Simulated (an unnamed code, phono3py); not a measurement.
# Calculated records

```
Phonon transport in NaI (Fm-3m)
1.0
     0.00000    3.13054    3.13054
     3.13054    0.00000    3.13054
     3.13054    3.13054    0.00000
Na I
1 1
Direct
  0.00000 0.00000 0.00000
  0.50000 0.50000 0.50000
# method: DFT LDA, scalar-relativistic, plane waves, PAW
# program: unnamed code
# settings of one run: cutoff 420 eV, 6×6×6 k-mesh, fixed occupations, third order supercell 3×3×3, pair cutoff 4.577 Å, distances inside cutoff 2, atoms in the supercell 54, q-mesh of the transport sums 17×17×17, isotopes natural, dipole term asked on, 6×6×6 q-mesh
# cost: 5 runs, 10 min in all on 16 threads of Intel Xeon 6975P-C (Granite Rapids), shared host (the runs of this entry)
# notes: The program’s warnings: rigid motions undeclared. A measured thermal conductivity near room temperature is 1.8 W/m/K (arXiv:1611.05714); the calculated 4.37 W/m/K differs by +143 %. The relaxed cell is 9 % smaller in volume than the database cell, which stiffens most phonons and usually raises κ; no run here tested that. Four-phonon, defect and boundary scattering, which are left out, would lower the calculated value; thermal expansion is left out too. The conductivities include the coherence part between close branches; the shares for grains, isotopes, branches and paths are of the relaxation-time populations alone. [rest of the remark cut]
# highest frequency: 180.7 cm⁻¹
# Debye temperature from the second moment: 199 K
# κ at 300 K (relaxation time): 4.09 W/m/K
# κ at 300 K (full solution): 4.37 W/m/K
# mean free path at half of κ: 26.8 nm
# share of κ above the three lowest branches: 0.033
```

[Logs are printed without paths, hosts, clocks, repeated set-up lines and the standing remarks that a program may print on its own settings, such as how far it seeks lower states.]

[Hosts, paths, dates, database ids (printed as entryN), source tags and the programs' standing remarks are cut or masked in the printed files.]

[A step with changed settings may run another functional than the one named; its input shows which.]
